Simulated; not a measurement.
**HoBi: Hubbard U from linear response**

Wanted: U for Ho in HoBi without fitting to experiment.

Main program and level: unnamed code; functionals named at each step; plane waves, U on orthogonalised atomic orbitals unless named otherwise, collinear spin, no spin–orbit coupling.

In doubt: a part-filled 4f shell, where there is one, can sit in one of many states, so energies may not be the lowest and differences between runs may mislead.

**1. The structure**

It takes space group Fm-3m (No. 225, cubic). The conventional cell has a = 6.228 Å, b = 6.228 Å, c = 6.228 Å, α = 90.00°, β = 90.00°, γ = 90.00°. Nearest to Ho lie 6 Bi at 3.11 Å. Nearest to Bi lie 6 Ho at 3.11 Å. Farther neighbours are not listed.

Open 4f shells have many stationary orbital fillings and no spin–orbit coupling acts here, so energy differences of a few meV can stem from the filling and not from the order.

**2. The magnetic state**

The response depends on the magnetic state, so a state is chosen first, with a typed U.

One start converged, under PBE with U = 6.12 eV on Ho f, ortho-atomic projectors.

The input, input.yaml:

```yaml
crystal:
  lattice:
    - [0.0, 3.114, 3.114]
    - [3.114, 0.0, 3.114]
    - [3.114, 3.114, 0.0]
  atoms:
    - { symbol: Ho, position: [0.0, 0.0, 0.0], spin: 4.0 }
    - { symbol: Bi, position: [0.5, 0.5, 0.5] }
magnetization:
  spin_polarized: true
kpoints:
  mp_grid: { grid: [11, 11, 11] }
hamiltonian:
  xc: pbe
  hubbard:
    sites: [{ species: Ho, l: f, u_eff: 6.12 }]
    projectors: ortho-atomic
scf:
  occupations: { method: fermi_dirac, width: 0.1 }
output:
  eigenvalues: true
```

Run with:

```
dft run input.yaml --threads 4 --pin off --max-ram 8192MiB --backend cpu --events-out ev --progress --plain --runs-dir out
```

Numbers of over 12 decimals in the logs are rounded to 6 here.

The log of the run:

```text
Engine: dft, aarch64-unknown-linux-gnu
Pseudopotentials: kind: paw
Pseudopotential: Ho, paw, valence charge 21, recommended cutoff 420 eV (normal), Ho.paw
Pseudopotential: Bi, paw, valence charge 15, recommended cutoff 420 eV (normal), Bi.paw
Functional definition: PBE
  parameter kappa = 0.804
  parameter beta = 0.066725
  exchange = pbe_x(kappa = kappa, mu = beta*pi^2/3)
  correlation = pbe_c(beta = beta)
Crystal: 2 atoms, lattice volume = 60.393 Å³
Basis set: ecut = 420 eV, 1243 PW (Γ)
Bands: 26, of which v1, the nominal top of the filled ones, is band 18 counted from 1 (17 counted from 0)
Symmetry: 48 space group operations
Space group: Fm-3m (ITA 225), of the structure as read, at distance tolerance 3.9e-5 Å
Magnetic group: BNS 225.116 (UNI 1618), of the structure as read, at distance tolerance 3.9e-5 Å
k-points: 56 of 1331
Non-local potential: Ho, projectors of the file, l = 0: 3, l = 1: 2, l = 2: 2, l = 3: 3
Non-local potential: Bi, projectors of the file, l = 0: 2, l = 1: 2, l = 2: 2, l = 3: 2
PAW form: soft (Blöchl's): semilocal exchange-correlation on the pseudo side does not see the compensation charge
PAW one-centre angular grid: Ho, 590 points (default); XC on 64 Gauss nodes
PAW one-centre angular grid: Bi, 590 points (default); XC on 64 Gauss nodes
Initial density: superposition of atomic densities (chi_scale 0.1, normalization cell, long waves kept (reshape's long-wave potential 0.00 eV rms))
Initial wavefunctions: pseudopotential atomic-orbital guess
Functional: x = pbe(κ = 0.804, μ = 0.219515), c = pbe(β = 0.066725)
[...]
Magnetization: 4.0052 μB (20.0026 up, 15.9974 down)
Absolute magnetization: 4.0920 μB (∫|ρ↑−ρ↓|, with the PAW one-centre terms)
Spin contamination: 0.0153 ħ² per cell (⟨S²⟩ above its minimum at these occupations)
Per-site moments (μB) at R_I (Å): [(4.020705, 1.284525), (-0.032492, 1.284525)]
Free energy (F): -23716.847294 eV
Harris-Foulkes:  -23716.847294 eV  (|F-HF|=1.92e-9)
Internal energy: -23716.835841 eV  (E = F + TS)
E sigma→0 (E₀):  -23716.841567 eV
Entropy (-TS):   -0.011454 eV (-5.727 meV/atom)
Fermi energy:    12.501502 eV
--- Per-component energies (eV) ---
  E_band       = -132.424764
  E_kinetic    = 682.471067
  E_local      = -5368.804622  (includes V_loc(G=0)·N_el)
  E_nonlocal   = 1159.551579
  E_hartree    = 2135.845701
  E_xc         = -349.878889
  E_vxc        = -372.991606  (∫ρ·V_xc dr)
  E_hubbard    = 0.140932  (on-site DFT+U / exact-exchange correction)
  E_vhub       = -30.413315  (the Hubbard potential's part of the band-sum identity)
  E_paw        = -17652.510589  (= ΣΔE_a)
  E_vpaw       = -473.929653  (= ΣTr[D̂ρ^β])
  E_aug_tail   = -0.000407  (compensation charges beyond the density's cutoff)
  E_ewald      = -4323.650613
  E_smearing   = -0.011454  (= −TS)
  E_closure    = -0.000000  (closes the sum)
  Σ components = -23716.847294   (vs F -23716.847294, Δ=0.00e0)
--- Band table (eV; the first three rows and the last of 152) ---
  k-point 0 ↑: bands = [... 14 lower, 3.9724, 3.9724, 3.9724, 13.4721, 13.4721, 13.4721, 13.4919, 13.4919, ... 4 higher]
  k-point 1 ↑: bands = [... 14 lower, 3.9718, 3.9718, 3.9730, 12.2129, 12.7276, 12.7276, 13.6660, 13.6660, ... 4 higher]
  k-point 2 ↑: bands = [... 14 lower, 3.9703, 3.9703, 3.9753, 10.7881, 11.9237, 11.9237, 13.8612, 13.9198, ... 4 higher]
  k-point 75 ↓: bands = [... 14 lower, 9.9752, 10.4916, 13.2145, 13.2397, 13.2624, 13.4034, 14.6684, 15.2918, ... 4 higher]
Occupation matrices written to <dir>
[key lines of the parts left out:]
SCF converged after 27 iterations (19 of them in the search for the orbital order of the open f shells)
```

Elapsed: 76 s, on 4 threads of Arm Neoverse V2, shared host; peak memory 0.56 GiB; 4.5 min of CPU time.

Spin moment in the sphere by atom:

| atom | spin moment in the sphere (μB) |
| --- | --- |
| Ho1 | 4.02 |
| Bi2 | -0.03 |

**3. PBE**

A run without U, to see what the plain functional makes of this start.

input.yaml, the sections that differ from step 2:

```yaml
crystal:
  lattice:
    - [0.0, 3.114, 3.114]
    - [3.114, 0.0, 3.114]
    - [3.114, 3.114, 0.0]
  atoms:
    - { symbol: Ho, position: [0.0, 0.0, 0.0], spin: 4.4 }
    - { symbol: Bi, position: [0.5, 0.5, 0.5] }
hamiltonian:
  xc: pbe
# magnetization, kpoints, scf, output: as in step 2
```

The log of the run:

```text
Warning: where this run starts from atoms, the 4f shell of Ho (site 0, from 0) starts with a moment of 3.52 μB, by Hund's first rule and in the place of the 4.40 μB that the deck gives it, the electrons of either spin spread evenly over its orbitals. The first iterations hold it so, then one of them chooses the order of the orbitals in the run's own bands; that SCF has its whole band count from the start. To start from spheres of the given moment, with no order chosen, type scf.initial_density.shell_occupations: []
[...]
Crystal: 2 atoms, lattice volume = 60.393 Å³
Basis set: ecut = 420 eV, 1243 PW (Γ)
Bands: 25, of which v1, the nominal top of the filled ones, is band 18 counted from 1 (17 counted from 0)
Symmetry: 48 space group operations
[...]
k-points: 56 of 1331
[...]
SCF iter   1: F=—  HF=-23719.950027 eV  |F-HF|=—  |Δ(HF+E_count)|=         —  Δρ=2.57e-2 (↑2.57e-2 ↓2.48e-2)  dr2=2.45e0  dr2_m=1.33e-3  M=3.514 μB ∫|m|=3.515 μB  β_m=0.30  ethr=3.10e-3  ⟨swp⟩=5.8  Hψ=11307  notcnv=0  defer=31
[...]
SCF iter  18: F=-23717.434740 eV  HF=-23717.434740 eV  |F-HF|=6.43e-9  |Δ(HF+E_count)|=   2.43e-9  Δρ=3.42e-6 (↑3.66e-7 ↓3.42e-6)  dr2=6.56e-9  dr2_m=1.53e-9  M=3.693 μB ∫|m|=3.736 μB  ethr=1.42e-11  ⟨swp⟩=3.1  Hψ=9146  notcnv=0
SCF 1 converged in 18 iterations: F = -23717.434740 eV  dr2 = 6.56e-9
[...]
Symmetry: 6 space group operations
k-points: 226 of 1331
[...]
iteration 7: the lowest order of the open f orbitals that was found in this iteration's bands is taken; the next order that was found lies 9 meV over it there
[...]
SCF 2 converged in 40 iterations: F = -23717.454982 eV  dr2 = 5.60e-9
SCF converged after 40 iterations
Magnetization: 3.6788 μB (19.8394 up, 16.1606 down)
Absolute magnetization: 3.6837 μB (∫|ρ↑−ρ↓|, with the PAW one-centre terms)
[...]
Per-site moments (μB) at R_I (Å): [(3.638563, 1.284525), (1.9466229932917734e-5, 1.284525)]
Free energy (F): -23717.454982 eV
[...]
Internal energy: -23717.359930 eV  (E = F + TS)
E sigma→0 (E₀):  -23717.407456 eV
Entropy (-TS):   -0.095052 eV (-47.526 meV/atom)
Fermi energy:    11.844901 eV
[...]
--- Band table (eV; the first three rows and the last of 452) ---
  k-point 0 ↑: bands = [... 14 lower, 9.4419, 9.4419, 9.4878, 13.4185, 13.4313, 13.4313, 13.8003, 13.8043, ... 3 higher]
  k-point 1 ↑: bands = [... 14 lower, 9.4349, 9.4440, 9.4890, 12.2583, 12.8011, 12.8124, 13.9944, 13.9950, ... 3 higher]
  k-point 2 ↑: bands = [... 14 lower, 9.4046, 9.4509, 9.4927, 10.8711, 12.0152, 12.0263, 14.1027, 14.2834, ... 3 higher]
  k-point 225 ↓: bands = [... 14 lower, 11.2686, 11.2974, 11.8683, 12.5183, 12.5502, 12.6213, 14.8953, 15.6183, ... 3 higher]
```

Wall time 53 s (4 threads); peak memory 0.88 GiB.

This step gave:

- magnetization: 3.679 μB
- final state: ferromagnetic
- largest moment: 3.639 μB

**4. PBE, one cell**

The cheapest recipe shifts the site in the one cell.

Changes to input.yaml since step 3:

```diff
@@ -11,5 +11,8 @@
 kpoints:
-  mp_grid: { grid: [11, 11, 11] }
+  mp_grid: { grid: [8, 8, 8] }
 hamiltonian:
   xc: pbe
+  hubbard:
+    sites: [{ species: Ho, l: f, u_eff: linear-response }]
+    projectors: ortho-atomic
 scf:
```

The log of the run:

```text
[...]
davidson cushion auto → off  (block headroom 4 ≥ Hubbard manifold empty extent 2; pin scf.eigensolver.cushion to override)
LR-U cycle 1: input U_eff = [0.000] eV
Crystal: 2 atoms, lattice volume = 60.393 Å³
Basis set: ecut = 420 eV, 1243 PW (Γ)
Bands: 25, of which v1, the nominal top of the filled ones, is band 18 counted from 1 (17 counted from 0)
Symmetry: 48 space group operations
[...]
k-points: 29 of 512
[...]
Starting moments: Σ|m| = 4.4 μB on 1 of 2 sites
[...]
SCF iter   1: F=—  HF=-23719.835967 eV  |F-HF|=—  |Δ(HF+E_count)|=         —  Δρ=3.65e-1 (↑7.89e-2 ↓3.65e-1)  dr2=1.09e2  dr2_m=1.35e1  M=0.563 μB ∫|m|=0.564 μB  β_m=0.30  ethr=1.00e-1  ⟨swp⟩=5.1  Hψ=3602  notcnv=0
[...]
SCF iter   7: F=—  HF=-23716.327917 eV  |F-HF|=—  |Δ(HF+E_count)|=   5.35e-1  Δρ=3.37e-2 (↑3.37e-2 ↓3.35e-2)  dr2=2.53e0  dr2_m=6.85e-5  M=3.994 μB ∫|m|=4.010 μB  β_m=0.30  ethr=1.17e-3  ⟨swp⟩=2.4  Hψ=2946  notcnv=0
[...]
spin-set hold released at iteration 7 (site moments contracting): the magnetisation degrees of freedom join the quasi-Newton model from the next iteration; the mixer history was flushed
SCF iter   8: F=—  HF=-23717.267802 eV  |F-HF|=—  |Δ(HF+E_count)|=   9.40e-1  Δρ=2.05e-1 (↑2.17e-2 ↓2.05e-1)  dr2=1.95e1  dr2_m=6.77e0  M=2.323 μB ∫|m|=2.323 μB  β_m=0.14  ethr=1.17e-3  ⟨swp⟩=4.2  Hψ=4575  notcnv=0  defer=3  recentre
[...]
SCF iter  27: F=-23717.412433 eV  HF=-23717.412433 eV  |F-HF|=0.00e0  |Δ(HF+E_count)|=    0.00e0  Δρ=7.53e-8 (↑2.80e-8 ↓7.53e-8)  dr2=9.52e-12  dr2_m=4.63e-13  M=3.672 μB ∫|m|=3.675 μB  ethr=1.00e-12  ⟨swp⟩=2.0  Hψ=2596  notcnv=0
SCF 1 converged in 27 iterations: F = -23717.412433 eV  dr2 = 9.52e-12
[...]
Starting moments: Σ|m| = 4.4 μB on 1 of 2 sites; this step starts from the density that it was given
[...]
SCF 2 converged in 12 iterations: F = -23717.282011 eV  dr2 = 3.98e-13
LR-U cycle 1: largest |computed − input| of the U and V asked for = 5.6894 eV
LR-U result after 1 cycle(s), on one cell, whose images are shifted too, at d_alpha = 0.0125 eV:
  orbit [0]: n₀ = 10.4346, χ₀ = -0.6876 eV⁻¹, χ = -0.1400 eV⁻¹, U = 5.689 eV (written back: yes)
Signs of the perturbation — each orbit's converged response is one sign's alone; on orbit [0], the minus sign is not solved: the plus sign's trace and free energy read its response alike
[...]
SCF 3 converged in 26 iterations: F = -23716.224777 eV  dr2 = 2.17e-8
[...]
an SCF along what the orbitals of the run's state read of its open shells (or to have them read: on a GPU, or by another smearing), with the run's symmetry operations kept, reached no lower state that the run goes on to. This is no proof of a minimum
Symmetry: 12 space group operations
k-points: 65 of 512
[...]
SCF 4 converged in 8 iterations: F = -23716.848335 eV  dr2 = 6.40e-10
[...]
SCF 5 converged in 2 iterations: F = -23716.848335 eV  dr2 = 3.60e-10
Symmetry: 6 space group operations
k-points: 90 of 512
[...]
SCF 6 converged in 10 iterations: F = -23716.856916 eV  dr2 = 6.77e-10
[...]
SCF 7 converged in 2 iterations: F = -23716.856916 eV  dr2 = 4.64e-10
[...]
Symmetry: 2 space group operations
k-points: 260 of 512
[...]
Symmetry: 24 space group operations
k-points: 35 of 512
[...]
eigensolver tolerance schedule calibrated: the retry pair's looser diagonalisation under-reported the residual by θ = 0.63 (0.12/decade); ethr = c·dr2/N_el runs at the constant in force after the calibration composes with the one it found (an armed cap, an earlier calibration), c = 6.5e-2
[...]
an SCF from an earlier converged SCF that another search, or another magnetic order, replaced, along what its orbitals showed of its open shells (or to have them read), with 24 of the crystal's symmetry operations given up (35 k-points in place of 29), reached no lower state that the run goes on to. This is no proof of a minimum
[...]
SCF 8 converged in 33 iterations: F = -23716.309273 eV  dr2 = 2.59e-9
[...]
SCF 9 converged in 7 iterations: F = -23716.868952 eV  dr2 = 5.41e-9
[...]
SCF 10 converged in 2 iterations: F = -23716.868952 eV  dr2 = 6.95e-9
[...]
SCF 11 converged in 9 iterations: F = -23716.879352 eV  dr2 = 6.31e-10
[...]
SCF 12 converged in 2 iterations: F = -23716.879352 eV  dr2 = 4.41e-10
[...]
the Hubbard parameters are measured once more, on what the state that the run had ended on becomes at their starting values: an SCF that set out from it there kept its magnetic order and closed elsewhere than the state measured on first. The run's SCF is made again at these parameters
SCF converged after 2 iterations
Stability not told: the SCF's own minimisation came to no verdict on its close; the lowest value that the minimisation read is 8.2e-4 (residual 7.5e-6): no lower mode is shown, and none is ruled out
Magnetization: 3.9613 μB (19.9807 up, 16.0193 down)
Absolute magnetization: 4.0462 μB (∫|ρ↑−ρ↓|, with the PAW one-centre terms)
[...]
Per-site moments (μB) at R_I (Å): [(3.977084, 1.284525), (-0.031595, 1.284525)]
Free energy (F): -23716.879352 eV
[...]
Internal energy: -23716.855673 eV  (E = F + TS)
E sigma→0 (E₀):  -23716.867512 eV
Entropy (-TS):   -0.023679 eV (-11.839 meV/atom)
Fermi energy:    12.415577 eV
[...]
--- Band table (eV; the first three rows and the last of 180) ---
  k-point 0 ↑: bands = [... 14 lower, 4.7905, 4.7905, 4.7908, 13.4867, 13.4868, 13.4868, 13.5127, 13.5128, ... 3 higher]
  k-point 1 ↑: bands = [... 14 lower, 4.7892, 4.7894, 4.7914, 11.6745, 12.4239, 12.4240, 13.7859, 13.7859, ... 3 higher]
  k-point 2 ↑: bands = [... 14 lower, 4.7865, 4.7866, 4.7948, 9.8267, 11.4397, 11.4397, 14.0099, 14.2450, ... 3 higher]
  k-point 89 ↓: bands = [... 14 lower, 10.1583, 10.7823, 12.8834, 12.9049, 12.9174, 13.1566, 14.8284, 15.0964, ... 3 higher]
Occupation matrices written to <dir>
```

Elapsed: 5.6 min, on 4 threads; peak memory 1.9 GiB; 22 min of CPU time.

The response of each shell:

| site | electrons | χ₀ (1/eV) | χ (1/eV) | U (eV) |
| --- | --- | --- | --- | --- |
| Ho1 | 10.38 | -0.6208 | -0.1497 | 5.07 |

For Ho1 the on-site elements alone give 1/χ₀ − 1/χ = 5.07 eV, the inverses of the full matrices 5.07 eV, and the program reports 5.07 eV. The state, moments and gap printed next belong to the closing SCF at this U.

The run measured the response more than once, since its state or its amplitude changed on the way; the table holds the last measurement, the one that the final SCF used.

Read from the output:

| Quantity | Value |
| --- | --- |
| magnetization | 3.961 μB |
| final state | ferromagnetic |
| largest moment | 3.977 μB |

U on Ho is 5.07 eV. All images of the site are shifted together here, so the value is not converged.

The run warns that the state on which the response was measured is in doubt.

[end of part 1 of 2]

[Logs and program files are shortened in this print: banners, set-up blocks, solver, clock and traceback lines can be left out without a mark of their own.]

[Logs are printed without paths, hosts, clocks, repeated set-up lines and the standing remarks that a program may print on its own settings, such as how far it seeks lower states.]

[Hosts, paths, dates, database ids (printed as entryN), source tags and the programs' standing remarks are cut or masked in the printed files.]

[Where a cell is said to come from a database of computed structures, the database is the Materials Project.]
